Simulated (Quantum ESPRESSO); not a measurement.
# Monolayer ZrBr: surface electronic structure, part 3 of 10

Wanted: the bands by layer, the work function or ionisation potential, and valence spectra of monolayer ZrBr.

Quantum ESPRESSO 7.5; DFT, PBEsol, plane waves, ultrasoft GBRV pseudopotentials, scalar-relativistic (the session's first sound run).

So far. Step 2 (The crystal that the slab is cut from): The run ends at a pressure of -2.62 GPa, with forces up to 0.28 eV/Å.

## 4. Self-consistent run

The self-consistent run comes first.

The input, scf.in:

```
&control
  calculation = 'scf'
  prefix = 'pes'
  outdir = './tmp'
  pseudo_dir = './pp'
  tprnfor = .true.
/
&system
  ibrav = 0
  nat = 4
  ntyp = 2
  ecutwfc = 40.0
  ecutrho = 200.0
  occupations = 'smearing'
  nbnd = 27
  smearing = 'fd'
  degauss = 0.00367
/
&electrons
  conv_thr = 4e-09
  mixing_beta = 0.3
  electron_maxstep = 120
  mixing_mode = 'local-TF'
/
ATOMIC_SPECIES
Br 79.9040 br_pbesol_v1.4.uspp.F.UPF
Zr 91.2240 zr_pbesol_v1.uspp.F.UPF
CELL_PARAMETERS angstrom
 3.531209040 -0.000000000 0.000000000
 1.753471280 3.065089440 0.000000000
 0.000000000 0.000000000 21.101230440
ATOMIC_POSITIONS crystal
Br 0.779914840 0.779914960 0.641562650
Zr 0.445925430 0.445925420 0.554501670
Zr 0.111639530 0.111639470 0.445498360
Br 0.777645140 0.777645090 0.358437320
K_POINTS automatic
12 12 1 0 0 0
```

Started as:

```console
> OMP_NUM_THREADS=1 mpirun -n 8 pw.x -nk 8 -in scf.in > scf.out
```

What it wrote:

```text
[banner, memory and clock lines left out]
Program PWSCF v.7.5 starts

          URL

     G-vector sticks info

     bravais-lattice index     =            0
     lattice parameter (alat)  =       6.6730  a.u.
     unit-cell volume          =    1541.2424 (a.u.)^3
     number of atoms/cell      =            4
     number of atomic types    =            2
     number of electrons       =        38.00
     number of Kohn-Sham states=           27
     kinetic-energy cutoff     =      40.0000  Ry
     charge density cutoff     =     200.0000  Ry
     scf convergence threshold =      4.0E-09
     mixing beta               =       0.3000
     number of iterations used =            8  local-TF  mixing
     Exchange-correlation= SLA  PW   PSX  PSC
                           (   1   4  10   8   0   0   0)

     celldm(1)=   6.673018  celldm(2)=   0.000000  celldm(3)=   0.000000
     celldm(4)=   0.000000  celldm(5)=   0.000000  celldm(6)=   0.000000

     crystal axes: (cart. coord. in units of alat)
               a(1) = (   1.000000  -0.000000   0.000000 )
               a(2) = (   0.496564   0.868000   0.000000 )
               a(3) = (   0.000000   0.000000   5.975639 )

     reciprocal axes: (cart. coord. in units 2 pi/alat)
               b(1) = (  1.000000 -0.572078  0.000000 )
               b(2) = (  0.000000  1.152074 -0.000000 )
               b(3) = ( -0.000000  0.000000  0.167346 )

     PseudoPot. # 1 for Br read from file:
     ./pp/br_pbesol_v1.4.uspp.F.UPF
     Pseudo is Ultrasoft + core correction, Zval =  7.0
     Generated by new atomic code, or converted to UPF format
     Using radial grid of  879 points,  6 beta functions with:
                l(1) =   0
                l(2) =   0
                l(3) =   1
                l(4) =   1
                l(5) =   2
                l(6) =   2
     Q(r) pseudized with  8 coefficients,  rinner =    1.200   1.200   1.200
                                                       1.200   1.200

     PseudoPot. # 2 for Zr read from file:
     ./pp/zr_pbesol_v1.uspp.F.UPF
     Pseudo is Ultrasoft + core correction, Zval = 12.0
     Generated by new atomic code, or converted to UPF format
     Using radial grid of  887 points,  6 beta functions with:
                l(1) =   0
                l(2) =   0
                l(3) =   1
                l(4) =   1
                l(5) =   2
                l(6) =   2
     Q(r) pseudized with  6 coefficients,  rinner =    1.200   1.200   1.200
                                                       1.200   1.200

     atomic species   valence    mass     pseudopotential
     Br                7.00    79.90400     Br( 1.00)
     Zr               12.00    91.22400     Zr( 1.00)

     No symmetry found

   Cartesian axes

     site n.     atom                  positions (alat units)
         1        Br     tau(   1) = (   1.1671925   0.6769662   3.8337468  )
         2        Zr     tau(   2) = (   0.6673559   0.3870633   3.3135018  )
         3        Zr     tau(   3) = (   0.1670757   0.0969031   2.6621374  )
         4        Br     tau(   4) = (   1.1637957   0.6749959   2.1418920  )

     number of k points=    74  Fermi-Dirac smearing, width (Ry)=  0.0037
                       cart. coord. in units 2pi/alat
        k(    1) = (   0.0000000   0.0000000   0.0000000), wk =   0.0138889
        k(    2) = (   0.0000000   0.0960061   0.0000000), wk =   0.0277778
        k(    3) = (   0.0000000   0.1920123   0.0000000), wk =   0.0277778
        k(    4) = (   0.0000000   0.2880184   0.0000000), wk =   0.0277778
        k(    5) = (   0.0000000   0.3840246   0.0000000), wk =   0.0277778
        k(    6) = (   0.0000000   0.4800307   0.0000000), wk =   0.0277778
        k(    7) = (   0.0000000  -0.5760369   0.0000000), wk =   0.0138889
        k(    8) = (   0.0833333  -0.0476732   0.0000000), wk =   0.0277778
        k(    9) = (   0.0833333   0.0483329   0.0000000), wk =   0.0277778
        k(   10) = (   0.0833333   0.1443391   0.0000000), wk =   0.0277778
        k(   11) = (   0.0833333   0.2403452   0.0000000), wk =   0.0277778
        k(   12) = (   0.0833333   0.3363514   0.0000000), wk =   0.0277778
        k(   13) = (   0.0833333   0.4323575   0.0000000), wk =   0.0277778
        k(   14) = (   0.0833333  -0.6237101   0.0000000), wk =   0.0277778
        k(   15) = (   0.0833333  -0.5277039   0.0000000), wk =   0.0277778
        k(   16) = (   0.0833333  -0.4316978   0.0000000), wk =   0.0277778
[...]
k(   67) = (   0.4166667  -0.3343721   0.0000000), wk =   0.0277778
        k(   68) = (  -0.5000000   0.2860392   0.0000000), wk =   0.0138889
        k(   69) = (  -0.5000000   0.3820453   0.0000000), wk =   0.0277778
        k(   70) = (  -0.5000000   0.4780515   0.0000000), wk =   0.0277778
        k(   71) = (  -0.5000000   0.5740576   0.0000000), wk =   0.0277778
        k(   72) = (  -0.5000000   0.6700637   0.0000000), wk =   0.0277778
        k(   73) = (  -0.5000000   0.7660699   0.0000000), wk =   0.0277778
        k(   74) = (  -0.5000000  -0.2899977   0.0000000), wk =   0.0138889

     Dense  grid:    73305 G-vectors     FFT dimensions: (  32,  32, 180)

     Smooth grid:    52843 G-vectors     FFT dimensions: (  27,  27, 162)

     Initial potential from superposition of free atoms

     starting charge      37.9960, renormalised to      38.0000

     negative rho (up, down):  1.234E-01 0.000E+00
     Starting wfcs are   34 randomized atomic wfcs

     per-process dynamical memory:    77.3 Mb

     Self-consistent Calculation

     iteration #  1     ecut=    40.00 Ry     beta= 0.30
     Davidson diagonalization with overlap
     ethr =  1.00E-02,  avg # of iterations =  2.0

     negative rho (up, down):  1.235E-01 0.000E+00

     total energy              =    -279.61788399 Ry
     estimated scf accuracy    <       0.41572165 Ry

     iteration #  2     ecut=    40.00 Ry     beta= 0.30
     Davidson diagonalization with overlap
     ethr =  1.09E-03,  avg # of iterations =  2.0

     negative rho (up, down):  1.254E-01 0.000E+00

     total energy              =    -279.54906477 Ry
     estimated scf accuracy    <       0.35727446 Ry

     iteration #  3     ecut=    40.00 Ry     beta= 0.30
     Davidson diagonalization with overlap
     ethr =  9.40E-04,  avg # of iterations =  2.0

     negative rho (up, down):  1.260E-01 0.000E+00

     total energy              =    -279.58588031 Ry
     estimated scf accuracy    <       0.03169482 Ry

     iteration #  4     ecut=    40.00 Ry     beta= 0.30
     Davidson diagonalization with overlap
[...]
-14.8095 -14.7827  -3.8946  -3.5246  -1.5882  -1.5561  -1.3432  -1.2246
     0.3245   0.8203   2.3884   2.6350   3.2266   3.3533   3.3647   4.0724
     4.2737   5.2549   5.5537

          k = 0.0000 0.1920 0.0000 (  6607 PWs)   bands (ev):

   -46.9749 -46.8806 -25.3317 -25.0311 -24.9080 -24.8240 -24.7801 -24.7506
   -14.7031 -14.6870  -3.6487  -3.3822  -2.3506  -2.2076  -1.4705  -1.3576
     0.4439   0.8534   1.9943   2.7333   3.2147   3.4566   3.6211   4.0418
     4.5582   5.3513   5.8639

          k = 0.0000 0.2880 0.0000 (  6574 PWs)   bands (ev):

   -46.9606 -46.8809 -25.3032 -25.1253 -24.9353 -24.8846 -24.7787 -24.7594
   -14.5564 -14.5473  -3.3507  -3.2317  -3.1580  -2.9282  -1.6388  -1.5414
     0.4996   0.8728   1.6533   2.9439   3.0430   3.7741   4.0241   4.1775
     4.9305   5.8497   6.0164

          k = 0.0000 0.3840 0.0000 (  6570 PWs)   bands (ev):

   -46.9445 -46.8829 -25.2872 -25.2086 -24.9615 -24.9221 -24.7964 -24.7691
   -14.4077 -14.3956  -3.8374  -3.7163  -3.0639  -2.9770  -1.8067  -1.7162
     0.4783   0.9232   1.5107   2.8209   3.1556   4.3455   4.5723   4.6342
     5.3375   6.1480   6.2762

          k = 0.0000 0.4800 0.0000 (  6578 PWs)   bands (ev):

   -46.9305 -46.8866 -25.2892 -25.2663 -24.9801 -24.9180 -24.8288 -24.7766
[...]
5.6641   6.2123   6.2332

          k = 0.0000-0.5760 0.0000 (  6598 PWs)   bands (ev):

[...]
5.7101   6.1568   6.2781

          k = 0.0833-0.0477 0.0000 (  6611 PWs)   bands (ev):

[...]
4.2737   5.2548   5.5521

          k = 0.0833 0.0483 0.0000 (  6615 PWs)   bands (ev):

[...]
4.2407   5.2533   5.5567

          k = 0.0833 0.1443 0.0000 (  6599 PWs)   bands (ev):

[...]
4.4324   5.3926   5.6064

          k = 0.0833 0.2403 0.0000 (  6594 PWs)   bands (ev):

[...]
4.7612   5.6380   5.8839

          k = 0.0833 0.3364 0.0000 (  6567 PWs)   bands (ev):

[...]
5.2553   5.8411   6.3049

          k = 0.0833 0.4324 0.0000 (  6584 PWs)   bands (ev):

[...]
5.7520   6.0672   6.4238

          k = 0.0833-0.6237 0.0000 (  6593 PWs)   bands (ev):

[...]
5.8471   6.1846   6.4315

          k = 0.0833-0.5277 0.0000 (  6588 PWs)   bands (ev):

[...]
5.8374   6.1840   6.4303

          k = 0.0833-0.4317 0.0000 (  6585 PWs)   bands (ev):

[...]
5.7317   6.0673   6.4335

          k = 0.0833-0.3357 0.0000 (  6575 PWs)   bands (ev):

[...]
k = 0.0833-0.2397 0.0000 (  6584 PWs)   bands (ev):

[...]
k = 0.0833-0.1437 0.0000 (  6597 PWs)   bands (ev):

[...]
k = 0.1667-0.0953 0.0000 (  6607 PWs)   bands (ev):

[...]
k = 0.1667 0.0007 0.0000 (  6599 PWs)   bands (ev):

[...]
k = 0.1667 0.0967 0.0000 (  6589 PWs)   bands (ev):

[...]
k = 0.1667 0.1927 0.0000 (  6584 PWs)   bands (ev):

[...]
k = 0.1667 0.2887 0.0000 (  6583 PWs)   bands (ev):

[...]
k = 0.1667 0.3847 0.0000 (  6569 PWs)   bands (ev):

[...]
k = 0.1667-0.6714 0.0000 (  6576 PWs)   bands (ev):

[...]
k = 0.1667-0.5754 0.0000 (  6598 PWs)   bands (ev):

[...]
k = 0.1667-0.4794 0.0000 (  6579 PWs)   bands (ev):

[...]
k = 0.1667-0.3834 0.0000 (  6569 PWs)   bands (ev):

[...]
k = 0.1667-0.2874 0.0000 (  6583 PWs)   bands (ev):

[...]
k = 0.1667-0.1914 0.0000 (  6584 PWs)   bands (ev):

[...]
k = 0.2500-0.1430 0.0000 (  6574 PWs)   bands (ev):

[...]
k = 0.2500 0.3370 0.0000 (  6570 PWs)   bands (ev):

[...]
k = 0.3333 0.0013 0.0000 (  6583 PWs)   bands (ev):

[...]
k = 0.3333 0.0973 0.0000 (  6571 PWs)   bands (ev):

[...]
k = 0.3333 0.1933 0.0000 (  6568 PWs)   bands (ev):

[...]
k = 0.3333 0.2893 0.0000 (  6579 PWs)   bands (ev):

[...]
k = 0.4167-0.1424 0.0000 (  6584 PWs)   bands (ev):

[...]
k = 0.4167-0.0464 0.0000 (  6569 PWs)   bands (ev):

[...]
k = 0.4167 0.0497 0.0000 (  6570 PWs)   bands (ev):

[...]
k = 0.4167 0.1457 0.0000 (  6579 PWs)   bands (ev):

[...]
k = 0.4167 0.2417 0.0000 (  6576 PWs)   bands (ev):

[...]
k = 0.4167-0.8144 0.0000 (  6585 PWs)   bands (ev):

[...]
k = 0.4167-0.7184 0.0000 (  6580 PWs)   bands (ev):

[...]
k = 0.4167-0.6224 0.0000 (  6580 PWs)   bands (ev):

[...]
k = 0.4167-0.5264 0.0000 (  6586 PWs)   bands (ev):

[...]
k = 0.4167-0.4304 0.0000 (  6598 PWs)   bands (ev):

[...]
k = 0.4167-0.3344 0.0000 (  6588 PWs)   bands (ev):

[...]
5.8374   6.1840   6.4303

          k =-0.5000 0.2860 0.0000 (  6598 PWs)   bands (ev):

[...]
5.7101   6.1568   6.2781

          k =-0.5000 0.3820 0.0000 (  6593 PWs)   bands (ev):

[...]
5.8471   6.1846   6.4315

          k =-0.5000 0.4781 0.0000 (  6576 PWs)   bands (ev):

[...]
5.8878   6.1698   6.9275

          k =-0.5000 0.5741 0.0000 (  6571 PWs)   bands (ev):

[...]
5.8983   6.1570   7.1364

          k =-0.5000 0.6701 0.0000 (  6573 PWs)   bands (ev):

[...]
-14.2401 -14.2359  -4.0831  -4.0416  -2.8335  -2.8156  -2.5672  -2.4922
     0.5594   1.2029   1.4257   3.2986   3.3078   4.3195   4.6556   5.7441
     5.8795   6.1714   6.9274

          k =-0.5000 0.7661 0.0000 (  6585 PWs)   bands (ev):

   -46.9239 -46.8882 -25.2851 -25.2739 -25.0196 -24.9001 -24.8387 -24.7935
   -14.2389 -14.2322  -4.3128  -4.2793  -2.8535  -2.8231  -2.1653  -2.1232
     0.3926   1.2529   1.4446   2.8294   3.2716   4.9704   5.3263   5.7624
     5.8374   6.1845   6.4318

          k =-0.5000-0.2900 0.0000 (  6614 PWs)   bands (ev):

   -46.9238 -46.8882 -25.2919 -25.2870 -24.9932 -24.8976 -24.8569 -24.7838
   -14.2383 -14.2308  -4.3893  -4.3873  -2.8619  -2.8314  -2.0156  -1.9169
     0.3217   1.3223   1.3925   2.6247   3.2885   5.5422   5.6658   5.7058
     5.7146   6.1580   6.2743

     the Fermi energy is     2.5082 ev

!    total energy              =    -279.59076961 Ry
     estimated scf accuracy    <          1.1E-09 Ry
     smearing contrib. (-TS)   =      -0.00041551 Ry
     internal energy E=F+TS    =    -279.59035410 Ry

     The total energy is F=E-TS. E is the sum of the following terms:
     one-electron contribution =   -1386.51599714 Ry
     hartree contribution      =     696.10726106 Ry
     xc contribution           =     -74.70235848 Ry
     ewald contribution        =     485.52074046 Ry

     convergence has been achieved in  19 iterations

     negative rho (up, down):  1.263E-01 0.000E+00

     Forces acting on atoms (cartesian axes, Ry/au):

     atom    1 type  1   force =    -0.00001844   -0.00001111    0.00310065
     atom    2 type  2   force =    -0.00010703   -0.00006184    0.00152255
     atom    3 type  2   force =     0.00010624    0.00006168   -0.00152444
     atom    4 type  1   force =     0.00001923    0.00001127   -0.00309875

     Total force =     0.004888     Total SCF correction =     0.000161

     XML data file, charge density, pseudopotentials, collected wavefunctions

                                        0.00s GPU  (    1062 calls)
```

Run time: 2.5 min. Hardware: 8 MPI ranks of Arm Neoverse N1, shared host; 20 min of CPU time.

Numbers from this step:

| Quantity | Value |
| --- | --- |
| free energy | -3804.0262 eV |
| Fermi energy | 2.508 eV |

## 5. Planar potential and vacuum level

pp.x writes the bare plus Hartree potential and average.x takes its planar mean, whose flat part in the vacuum is the vacuum level.

The input, pp.in:

```
&inputpp
  prefix = 'pes'
  outdir = './tmp'
  filplot = 'v.dat'
  plot_num = 11
/
```

The input, average.in:

```
1
v.dat
1.0
400
3
3.779
```

Started as:

```console
> OMP_NUM_THREADS=1 pp.x -in pp.in > pp.out
> OMP_NUM_THREADS=1 average.x < average.in > average.out
```

What it wrote:

```text
[banner, memory and clock lines left out]
Program POST-PROC v.7.5 starts

          URL

     ./tmp/pes.save/

     IMPORTANT: XC functional enforced from input :
     Exchange-correlation= PBESOL
                           (   1   4  10   8   0   0   0)
     Any further DFT definition will be discarded
     Please, verify this is what you really want

     G-vector sticks info

     negative rho (up, down):  1.263E-01 0.000E+00

     Calling punch_plot, plot_num =  11
     Writing data to file  v.dat
     Message from routine chdens:
     namelist plot not found or invalid, exiting
```

Run time: 2.8 s. Hardware: 1 MPI rank.

Numbers from this step:

```
work function, upper face : 3.556 eV
work function, lower face : 3.556 eV
```

The planar mean, electrostatic potential oscillates, so the rows of the table below give means over windows of 1 Å about each position, cut where the curve ends. Its maxima inside the range that stand out by 2 % of the span (Å: eV): 7.5: 6.22, 8.4: -4.31, 10.6: -1.04, 12.7: -4.31, 13.6: 6.22. Its minima: 7.0: -3.07, 8.2: -5.33, 9.4: -22.2, 11.7: -22.2, 12.9: -5.33, 14.1: -3.07.

From the Fermi level. Planar mean, electrostatic potential against z; means over each step:

```csv
z (Å),"planar mean, electrostatic potential (eV)"
0,3.56
1,3.56
2,3.56
3,3.56
4,3.55
5,3.53
6,3.05
7,0.346
8,-0.944
9,-14.4
10,-9.35
11,-7.37
12,-16.0
13,-2.06
14,0.808
15,2.85
16,3.53
17,3.55
18,3.56
19,3.56
20,3.56
21,3.56
```

(Part 3 of 10 ends here.)

[Logs are printed without paths, hosts, clocks, repeated set-up lines and the standing remarks that a program may print on its own settings, such as how far it seeks lower states.]

[Hosts, paths, dates, database ids (printed as entryN), source tags and the programs' standing remarks are cut or masked in the printed files.]

[Maps of the electrostatic potential energy from the unnamed code leave out the sawtooth potential of an applied field or a dipole correction, so their vacuum need not be flat; work functions include it.]
